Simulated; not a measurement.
## VS2 (model structure) sheet: optical absorption

Wanted: the polarisability per area and the absorbance of a VS2 (model structure) sheet. The cell was made here by substitution or stacking, whether or not such a phase is known.

Calculated with an electronic-structure code; DFT, PBE, plane-wave PAW, default files, scalar-relativistic, independent-particle optical response without local fields.

## 1. The structure

The cell holds 3 atoms: 1 V and 2 S. Cell: a = 3.203 Å, b = 3.203 Å, c = 29.753 Å, α = 90.0°, β = 90.0°, γ = 60.0°. All Ta replaced by V in a single layer of TaS2. Vacuum lies along c. The height across the vacuum is the one that the program set for its solve, not the one typed.

## 2. Relaxation

The structure was built or cut out here, so it is relaxed before any spectrum is computed.

This step: DFT, PBE, plane-wave PAW, default files, scalar-relativistic, relaxation.

File input.yaml:

```yaml
crystal:
  lattice:
    - [3.20324267, 0.0, 0.0]
    - [1.60162134, 2.77408952, 0.0]
    - [0.0, 0.0, 19.10141279]
  atoms:
    - { symbol: V, position: [0.66666667, 0.66666667, 0.50004119], spin: 2.0 }
    - { symbol: S, position: [0.0, 0.0, 0.57791413] }
    - { symbol: S, position: [0.0, 0.0, 0.42208587] }
  periodic: [true, true, false]
magnetization:
  spin_polarized: true
kpoints:
  mp_grid: { grid: [10, 10, 1] }
scf:
  occupations: { method: fermi_dirac, width: 0.05 }
hamiltonian:
  xc: pbe
  pseudopotentials: { kind: paw }
output:
  forces: true
  stress: true
relax:
  f_tol: 0.02
  max_steps: 50
  cell: {}
```

Started as:

```
$ dft run input.yaml --threads 4 --pin off --max-ram 8192MiB --backend cpu --events-out ev --progress --plain --runs-dir out
```

Numbers of over 12 decimals in the logs are rounded to 6 here.

The log of the run:

```text
Warning: crystal.periodic: the lattice vector that does not repeat stood 0.000° off the slab's normal, 19.101 Å along it as the deck builds it. The run solves the slab on a vector along the normal, 29.753 Å long, with every atom where it was (on the deck's vector they left 16.12 Å outside them, and the widest stretch free of ions among them is 1.49 Å). A fractional position that the run reports is one of the run's ce [...]
crystal.periodic: the lattice vector that does not repeat stood 0.000° off the slab's normal, 19.101 Å along it as the deck builds it. The run solves the slab on a vector along the normal, 29.753 Å long, with every atom where it was (on the deck's vector they left 16.12 Å outside them, and the widest stretch free of ions among them is 1.49 Å). A fractional position that the run reports is one of the run's cell, which [...]
Engine: dft, x86_64-unknown-linux-gnu
Pseudopotentials: kind: paw
Pseudopotential: V, paw, valence charge 13, recommended cutoff 420 eV (normal), V.paw
Pseudopotential: S, paw, valence charge 6, recommended cutoff 420 eV (normal), S.paw
Functional definition: PBE
  parameter kappa = 0.804
  parameter beta = 0.066725
  exchange = pbe_x(kappa = kappa, mu = beta*pi^2/3)
  correlation = pbe_c(beta = beta)
Crystal: 3 atoms, lattice volume = 264.388 Å³
Basis set: ecut = 420 eV, 5235 PW (Γ), exchange–correlation on 48×48×400 points (8 copies of the dense FFT grid, shifted against one another)
Bands: 18, of which v1, the nominal top of the filled ones, is band 13 counted from 1 (12 counted from 0)
Symmetry: 6 space group operations
Space group: P3m1 (ITA 156), of the structure as read, at distance tolerance 6.4e-5 Å
Magnetic group: BNS 156.49 (UNI 1279), of the structure as read, at distance tolerance 6.4e-5 Å
k-points: 14 of 100 (time reversal used)
Non-local potential: V, projectors of the file, l = 0: 3, l = 1: 2, l = 2: 3, l = 3: 1
Non-local potential: S, projectors of the file, l = 0: 2, l = 1: 2, l = 2: 2
PAW form: soft (Blöchl's): semilocal exchange-correlation on the pseudo side does not see the compensation charge
PAW one-centre angular grid: V, 590 points (default); XC on 64 Gauss nodes
PAW one-centre angular grid: S, 110 points (default); XC on 64 Gauss nodes
Initial density: superposition of atomic densities (neutral atoms: chi_scale 0, normalization atom)
Starting moments: Σ|m| = 2 μB on 1 of 3 sites
Initial wavefunctions: pseudopotential atomic-orbital guess
Functional: x = pbe(κ = 0.804, μ = 0.219515), c = pbe(β = 0.066725)
SCF iter   1: F=—  HF=-4719.804031 eV  |F-HF|=—  |Δ(HF+E_count)|=         —  Δρ=2.52e-2 (↑2.52e-2 ↓1.24e-2)  dr2=2.67e0  dr2_m=4.21e-1  M=0.999 μB ∫|m|=1.613 μB  β_m=0.30  ethr=3.10e-3  ⟨swp⟩=15.0  Hψ=4840  notcnv=0
Mixer restart at iter 1: flushing history
preconditioner: auto → none  [insulator: Δε(μ)=0.415 eV  Ē_g=8.734 eV  σ=0.050 eV  W_gap=0.96  n_scr=16 (ndim 8)  ℏωp=9.4 eV  f_vac=0.761  D(μ)=0.02/eV (n_scr^D=0)  ε∞_Penn≈2.2]
SCF iter   2: F=—  HF=-4718.670867 eV  |F-HF|=—  |Δ(HF+E_count)|=    1.13e0  Δρ=1.12e-2 (↑7.32e-3 ↓1.12e-2)  dr2=4.98e-1  dr2_m=1.36e-1  M=0.999 μB ∫|m|=1.676 μB  β_m=0.32  ethr=3.10e-3  ⟨swp⟩=3.8  Hψ=1474  notcnv=0  defer=18
SCF iter   3: F=—  HF=-4718.925587 eV  |F-HF|=—  |Δ(HF+E_count)|=   2.55e-1  Δρ=7.35e-3 (↑7.35e-3 ↓6.83e-3)  dr2=8.38e-2  dr2_m=9.41e-2  M=0.999 μB ∫|m|=1.596 μB  β_m=0.40  ethr=1.99e-3  ⟨swp⟩=3.4  Hψ=1065  notcnv=0  defer=18
SCF iter   4: F=—  HF=-4719.121091 eV  |F-HF|=—  |Δ(HF+E_count)|=         —  Δρ=8.95e-3 (↑5.88e-3 ↓8.95e-3)  dr2=8.94e-2  dr2_m=1.28e-1  M=0.913 μB ∫|m|=1.199 μB  β_m=0.40  ethr=3.35e-4  ⟨swp⟩=3.2  Hψ=1110  notcnv=0  defer=18
SCF iter   5: F=—  HF=-4719.180220 eV  |F-HF|=—  |Δ(HF+E_count)|=   5.91e-2  Δρ=3.57e-3 (↑3.12e-3 ↓3.57e-3)  dr2=3.83e-3  dr2_m=2.67e-2  M=0.938 μB ∫|m|=1.199 μB  β_m=0.53  ethr=3.35e-4  ⟨swp⟩=3.9  Hψ=1092  notcnv=0  defer=18
SCF iter   6: F=—  HF=-4719.182942 eV  |F-HF|=—  |Δ(HF+E_count)|=   2.72e-3  Δρ=8.48e-4 (↑8.47e-4 ↓8.48e-4)  dr2=1.93e-2  dr2_m=1.14e-3  M=0.947 μB ∫|m|=1.181 μB  β_m=0.45  ethr=1.53e-5  ⟨swp⟩=3.5  Hψ=1403  notcnv=0  defer=20
SCF iter   7: F=—  HF=-4719.182076 eV  |F-HF|=—  |Δ(HF+E_count)|=   8.67e-4  Δρ=6.70e-4 (↑6.70e-4 ↓6.61e-4)  dr2=4.85e-3  dr2_m=7.36e-4  M=0.946 μB ∫|m|=1.178 μB  β_m=0.47  ethr=1.53e-5  ⟨swp⟩=3.1  Hψ=964  notcnv=0  defer=20
SCF iter   8: F=—  HF=-4719.183222 eV  |F-HF|=—  |Δ(HF+E_count)|=   1.15e-3  Δρ=1.75e-4 (↑1.75e-4 ↓1.49e-4)  dr2=3.48e-4  dr2_m=3.94e-5  M=0.944 μB ∫|m|=1.161 μB  β_m=0.56  ethr=1.53e-5  ⟨swp⟩=2.0  Hψ=639  notcnv=0  defer=20
SCF iter   9: F=—  HF=-4719.183416 eV  |F-HF|=—  |Δ(HF+E_count)|=   1.94e-4  Δρ=8.52e-5 (↑8.52e-5 ↓5.23e-5)  dr2=1.75e-5  dr2_m=1.03e-5  M=0.942 μB ∫|m|=1.154 μB  β_m=0.78  ethr=1.39e-6  ⟨swp⟩=2.9  Hψ=861  notcnv=0  defer=20
SCF iter  10: F=—  HF=-4719.183430 eV  |F-HF|=—  |Δ(HF+E_count)|=   1.44e-5  Δρ=3.46e-5 (↑3.46e-5 ↓1.48e-5)  dr2=2.38e-6  dr2_m=1.20e-6  M=0.941 μB ∫|m|=1.149 μB  β_m=0.73  ethr=6.99e-8  ⟨swp⟩=3.4  Hψ=1048  notcnv=0  defer=20
SCF iter  11: F=—  HF=-4719.183431 eV  |F-HF|=—  |Δ(HF+E_count)|=   3.42e-7  Δρ=1.64e-5 (↑1.64e-5 ↓1.38e-5)  dr2=4.13e-7  dr2_m=5.12e-7  M=0.940 μB ∫|m|=1.148 μB  β_m=0.70  ethr=9.53e-9  ⟨swp⟩=2.6  Hψ=959  notcnv=0  defer=20
SCF iter  12: F=—  HF=-4719.183431 eV  |F-HF|=—  |Δ(HF+E_count)|=   9.61e-8  Δρ=4.57e-6 (↑3.35e-6 ↓4.57e-6)  dr2=4.01e-8  dr2_m=3.35e-8  M=0.940 μB ∫|m|=1.148 μB  β_m=0.85  ethr=1.65e-9  ⟨swp⟩=3.4  Hψ=1018  notcnv=0  defer=20
SCF iter  13: F=—  HF=-4719.183431 eV  |F-HF|=—  |Δ(HF+E_count)|=   8.37e-8  Δρ=1.22e-6 (↑1.22e-6 ↓8.69e-7)  dr2=4.27e-9  dr2_m=2.21e-9  M=0.940 μB ∫|m|=1.148 μB  β_m=0.76  ethr=1.60e-10  ⟨swp⟩=3.1  Hψ=1064  notcnv=0  defer=20
SCF iter  14: F=-4719.183431 eV  HF=-4719.183431 eV  |F-HF|=5.36e-9  |Δ(HF+E_count)|=   1.38e-9  Δρ=6.29e-7 (↑6.29e-7 ↓4.92e-7)  dr2=5.96e-9  dr2_m=9.53e-11  M=0.940 μB ∫|m|=1.148 μB  ethr=1.71e-11  ⟨swp⟩=2.2  Hψ=1919  notcnv=0
SCF 1 converged in 14 iterations: F = -4719.183431 eV  dr2 = 5.96e-9
  greatest PAW one-centre occupation: 1.000 electrons in one spin orbital (limit 2), on the V atom at site 0 (counted from 0), in its partial waves of l = 0
relax step   1: F+E_penalty+E_count = -4719.18343082 eV  Δ(F+E_penalty+E_count) = +0.000e0 eV  max|allowed force component| = 8.738e-2 eV/Å  Δτ_max = 0.0000 Å  P = -1.053 N/m  Ω = 264.388 Å³  fix = [c, alpha, beta]  reactions: c +0.000 N/m  (14 SCF iters, dr2 threshold 1.00e-7 eV, accepted)
Crystal: 3 atoms, lattice volume = 261.023 Å³
[...]
preconditioner: auto → LDOS  [metal: Δε(μ)=0.032 eV  Ē_g=8.009 eV  σ=0.050 eV  W_gap=0.16  n_scr=14 (ndim 8)  ℏωp=9.5 eV  f_vac=0.769  D(μ)=0.95/eV (n_scr^D=6)]
spin=Collinear: LDOS preconditioning applied to the charge; magnetization (m = ρ↑ − ρ↓) channel mixes plain (no charge-response kernel on spin).
SCF iter   2: F=—  HF=-4719.187332 eV  |F-HF|=—  |Δ(HF+E_count)|=   1.17e-4  Δρ=1.57e-4 (↑1.57e-4 ↓1.49e-4)  dr2=7.46e-5  dr2_m=4.02e-5  M=0.923 μB ∫|m|=1.111 μB  β_m=0.55  ethr=1.56e-6  ⟨swp⟩=2.2  Hψ=786  notcnv=0
SCF iter   3: F=—  HF=-4719.187438 eV  |F-HF|=—  |Δ(HF+E_count)|=   1.06e-4  Δρ=1.19e-4 (↑1.19e-4 ↓7.56e-5)  dr2=1.22e-5  dr2_m=1.88e-5  M=0.922 μB ∫|m|=1.108 μB  β_m=0.64  ethr=2.98e-7  ⟨swp⟩=3.6  Hψ=1094  notcnv=0
SCF iter   4: F=—  HF=-4719.187484 eV  |F-HF|=—  |Δ(HF+E_count)|=   4.60e-5  Δρ=1.75e-5 (↑1.75e-5 ↓1.64e-5)  dr2=1.35e-6  dr2_m=1.64e-7  M=0.922 μB ∫|m|=1.106 μB  β_m=0.73  ethr=4.87e-8  ⟨swp⟩=3.3  Hψ=1037  notcnv=0
SCF iter   5: F=—  HF=-4719.187491 eV  |F-HF|=—  |Δ(HF+E_count)|=   7.70e-6  Δρ=6.60e-6 (↑6.32e-6 ↓6.60e-6)  dr2=6.08e-7  dr2_m=4.62e-8  M=0.921 μB ∫|m|=1.106 μB  β_m=0.76  ethr=5.39e-9  ⟨swp⟩=3.0  Hψ=1029  notcnv=0
SCF iter   6: F=—  HF=-4719.187492 eV  |F-HF|=—  |Δ(HF+E_count)|=   5.79e-7  Δρ=3.47e-6 (↑3.39e-6 ↓3.47e-6)  dr2=2.12e-7  dr2_m=1.74e-8  M=0.921 μB ∫|m|=1.105 μB  β_m=0.74  ethr=2.43e-9  ⟨swp⟩=2.6  Hψ=763  notcnv=0
SCF iter   7: F=-4719.187492 eV  HF=-4719.187492 eV  |F-HF|=5.51e-9  |Δ(HF+E_count)|=   4.61e-8  Δρ=5.08e-6 (↑5.08e-6 ↓3.04e-6)  dr2=2.75e-7  dr2_m=3.96e-9  M=0.921 μB ∫|m|=1.105 μB  ethr=8.49e-10  ⟨swp⟩=3.5  Hψ=1997  notcnv=0
SCF 3 converged in 7 iterations: F = -4719.187492 eV  dr2 = 2.75e-7
relax step   3: F+E_penalty+E_count = -4719.18749186 eV  Δ(F+E_penalty+E_count) = -2.330e-4 eV  max|allowed force component| = 7.010e-2 eV/Å  Δτ_max = 0.0093 Å  P = +0.114 N/m  Ω = 260.504 Å³  energy of the carried Pulay correction = +1.154e-4 eV  fix = [c, alpha, beta]  reactions: c +0.000 N/m  (7 SCF iters, dr2 threshold 3.00e-7 eV, accepted)
[...]
relax step   4: F+E_penalty+E_count = -4719.18780180 eV  Δ(F+E_penalty+E_count) = -3.099e-4 eV  max|allowed force component| = 6.462e-4 eV/Å  Δτ_max = 0.0045 Å  P = -0.002 N/m  Ω = 260.548 Å³  energy of the carried Pulay correction = +1.141e-4 eV  fix = [c, alpha, beta]  reactions: c -0.000 N/m  (6 SCF iters, dr2 threshold 3.00e-7 eV, accepted)
Initial wavefunctions: pseudopotential atomic-orbital guess (no wavefunctions were taken with the density)
iter 1 solved again at ethr=1.60e-7 eV; its pass at ethr=3.10e-3 eV (dr2=3.99e-5 eV) is discarded
SCF iter   1: F=—  HF=-4719.187775 eV  |F-HF|=—  |Δ(HF+E_count)|=         —  Δρ=4.23e-6 (↑3.34e-6 ↓4.23e-6)  dr2=1.29e-7  dr2_m=1.59e-9  M=0.930 μB ∫|m|=1.118 μB  β_m=0.65  ethr=1.60e-7  ⟨swp⟩=5.6  Hψ=7071  notcnv=0
preconditioner: auto → LDOS  [metal: Δε(μ)=0.048 eV  Ē_g=7.985 eV  σ=0.050 eV  W_gap=0.23  n_scr=14 (ndim 8)  ℏωp=9.5 eV  f_vac=0.768  D(μ)=0.92/eV (n_scr^D=6)]
spin=Collinear: LDOS preconditioning applied to the charge; magnetization (m = ρ↑ − ρ↓) channel mixes plain (no charge-response kernel on spin).
SCF iter   2: F=—  HF=-4719.187691 eV  |F-HF|=—  |Δ(HF+E_count)|=   8.32e-5  Δρ=1.92e-6 (↑1.61e-6 ↓1.92e-6)  dr2=3.22e-8  dr2_m=5.66e-10  M=0.930 μB ∫|m|=1.118 μB  β_m=0.48  ethr=5.15e-10  ⟨swp⟩=3.8  Hψ=1245  notcnv=0
SCF iter   3: F=—  HF=-4719.187691 eV  |F-HF|=—  |Δ(HF+E_count)|=   3.97e-8  Δρ=1.28e-6 (↑9.28e-7 ↓1.28e-6)  dr2=6.61e-9  dr2_m=8.39e-10  M=0.930 μB ∫|m|=1.118 μB  β_m=0.53  ethr=1.29e-10  ⟨swp⟩=2.9  Hψ=759  notcnv=0
SCF iter   4: F=—  HF=-4719.187691 eV  |F-HF|=—  |Δ(HF+E_count)|=   5.52e-8  Δρ=6.22e-7 (↑5.08e-7 ↓6.22e-7)  dr2=7.78e-10  dr2_m=5.14e-10  M=0.930 μB ∫|m|=1.119 μB  β_m=0.67  ethr=2.64e-11  ⟨swp⟩=3.5  Hψ=1021  notcnv=0
SCF iter   5: F=—  HF=-4719.187692 eV  |F-HF|=—  |Δ(HF+E_count)|=   4.29e-8  Δρ=2.86e-7 (↑1.77e-7 ↓2.86e-7)  dr2=3.59e-10  dr2_m=9.16e-11  M=0.930 μB ∫|m|=1.119 μB  β_m=0.70  ethr=3.11e-12  ⟨swp⟩=3.2  Hψ=1046  notcnv=0
SCF iter   6: F=—  HF=-4719.187692 eV  |F-HF|=—  |Δ(HF+E_count)|=   8.48e-9  Δρ=1.75e-7 (↑1.75e-7 ↓8.74e-8)  dr2=4.72e-11  dr2_m=3.72e-11  M=0.930 μB ∫|m|=1.119 μB  β_m=0.68  ethr=1.44e-12  ⟨swp⟩=3.4  Hψ=1049  notcnv=0
SCF iter   7: F=—  HF=-4719.187692 eV  |F-HF|=—  |Δ(HF+E_count)|=   2.40e-9  Δρ=4.19e-8 (↑4.19e-8 ↓3.14e-8)  dr2=4.48e-12  dr2_m=3.70e-13  M=0.930 μB ∫|m|=1.119 μB  β_m=0.84  ethr=1.00e-12  ⟨swp⟩=2.3  Hψ=718  notcnv=0
SCF iter   8: F=-4719.187692 eV  HF=-4719.187692 eV  |F-HF|=1.60e-10  |Δ(HF+E_count)|=   2.40e-9  Δρ=2.01e-8 (↑1.67e-8 ↓2.01e-8)  dr2=6.55e-12  dr2_m=2.21e-14  M=0.930 μB ∫|m|=1.119 μB  ethr=1.00e-12  ⟨swp⟩=7.2  Hψ=2825  notcnv=0
SCF 5 converged in 8 iterations: F = -4719.187692 eV  dr2 = 6.55e-12
relax step   5: F+E_penalty+E_count = -4719.18769154 eV  Δ(F+E_penalty+E_count) = +1.103e-4 eV  max|allowed force component| = 4.535e-4 eV/Å  Δτ_max = 0.0000 Å  P = -0.001 N/m  Ω = 260.548 Å³  fix = [c, alpha, beta]  reactions: c -0.000 N/m  stress off target by 9.59e-4 N/m on what of the cell is left free  SCF on the basis re-selected at this cell (its energy is not comparable with the rows above)  (8 SCF iters)
basis re-selected at this cell: Δ(F+E_penalty+E_count) = +1.103e-4 eV, ΔP = +0.001 N/m vs the last step (what re-selecting the basis moved, of the pressure what is left beyond the Pulay correction that the steps carried, after the strain that the cell walked since its last selection, with what the two solves' SCF thresholds leave and, on support functions, any second-order correction that the steps lacked; it is no m [...]
SCF converged after 8 iterations
Magnetization: 0.9296 μB (12.9648 up, 12.0352 down)
Absolute magnetization: 1.1185 μB (∫|ρ↑−ρ↓|, with the PAW one-centre terms)
Spin contamination: 0.0188 ħ² per cell (⟨S²⟩ above its minimum at these occupations)
Per-site moments (μB) at R_I (Å): [(0.776717, 0.975028), (-0.030069, 0.975028), (-0.030078, 0.975035)]
Free energy (F): -4719.187692 eV
Harris-Foulkes:  -4719.187692 eV  (|F-HF|=1.60e-10)
Internal energy: -4719.180047 eV  (E = F + TS)
E sigma→0 (E₀):  -4719.183869 eV
Entropy (-TS):   -0.007645 eV (-2.548 meV/atom)
Fermi energy:    -5.948444 eV
--- Per-component energies (eV) ---
  E_band       = -591.341332
  E_kinetic    = 549.733271
  E_local      = -40969.611808  (includes V_loc(G=0)·N_el)
  E_nonlocal   = 10.341908
  E_hartree    = 20182.562263
  E_xc         = -324.799166
  E_vxc        = -340.389602  (∫ρ·V_xc dr)
  E_paw        = -2312.652930  (= ΣΔE_a)
  E_vpaw       = -206.540169  (= ΣTr[D̂ρ^β])
  E_aug_tail   = 0.000265  (compensation charges beyond the density's cutoff)
  E_ewald      = 18145.246151
  E_smearing   = -0.007645  (= −TS)
  E_closure    = -0.000000  (closes the sum)
  Σ components = -4719.187692   (vs F -4719.187692, Δ=0.00e0)
--- Forces (eV/Å), atoms counted from 1 ---
  atom   1  V      0.00000000     0.00000000    -0.00025259
  atom   2  S      0.00000000    -0.00000000    -0.00020200
  atom   3  S      0.00000000    -0.00000000     0.00045296
  max |Σ_I F_I| component: 1.64e-6 eV/Å
--- 2D stress c σ (N/m, compression-positive) ---
       -0.000959      -0.000000       0.000000
       -0.000000      -0.000959       0.000000
        0.000000       0.000000      -0.000000
  P = ½ c Tr σ = -0.0010 N/m
--- Relaxed structure (4 steps of the walk, 4 accepted, 1 SCFs on fresh bases) ---
  F+E_penalty+E_count = -4719.18769154 eV   max|allowed force component| = 4.535e-4 eV/Å   (the final SCF, on the basis selected at the relaxed cell)
  cell:  # Å, volume = 260.5478 Å³
    - [3.179892, -2.865708231129212e-9, 0]
    - [1.589946, 2.753868, 0]
    - [0, 0, 29.753080]
  atoms:
    - { symbol: V, position: [0.666667, 0.666667, 0.321008] }
    - { symbol: S, position: [-4.934324549294137e-17, -4.9343245492941374e-17, 0.371047] }
    - { symbol: S, position: [-4.934324549294137e-17, -4.9343245492941374e-17, 0.270969] }
```

Wall time 20 s (4 threads of Intel Xeon Platinum 8175M at 2.50GHz (Skylake/Cascade Lake), shared host); peak memory 0.65 GiB; 70 s of CPU time.

With the open boundary the program solves in a cell lengthened to 29.8 Å along the normal; volumes below are of that cell.

The steps of the relaxation:

| step | energy less that of the first step (eV) | largest force component (eV/Å) | volume (Å³) |
| --- | --- | --- | --- |
| 1 | 0.0000 | 0.0874 | 264.39 |
| 2 | -0.0038 | 0.0871 | 261.02 |
| 3 | -0.0041 | 0.0701 | 260.50 |
| 4 | -0.0044 | 0.0006 | 260.55 |
| 5* | -0.0043 | 0.0005 | 260.55 |

Relaxation steps marked * repeat the geometry before them on a plane-wave basis chosen anew for their cell, so energy and pressure can jump there.

The run keeps the 6 symmetry operations that it works with, so distortions that break them were not tested.

```
cell as run  before  after  change
      a (Å)   3.203  3.180  -0.7 %
      b (Å)   3.203  3.180  -0.7 %
```

The relaxed structure:

```xyz
3
Lattice="3.1799 0.0000 0.0000 1.5899 2.7539 0.0000 0.0000 0.0000 29.7531" Properties=species:S:1:pos:R:3
V     3.1799    1.8359    9.5510
S     0.0000    0.0000   11.0398
S     0.0000    0.0000    8.0621
```

The relaxation ends with a largest force component of 4.5e-4 eV/Å.

(Continued in part 2 of 2.)

[Logs are printed without paths, hosts, clocks, repeated set-up lines and the standing remarks that a program may print on its own settings, such as how far it seeks lower states.]

[Hosts, paths, dates, database ids (printed as entryN), source tags and the programs' standing remarks are cut or masked in the printed files.]
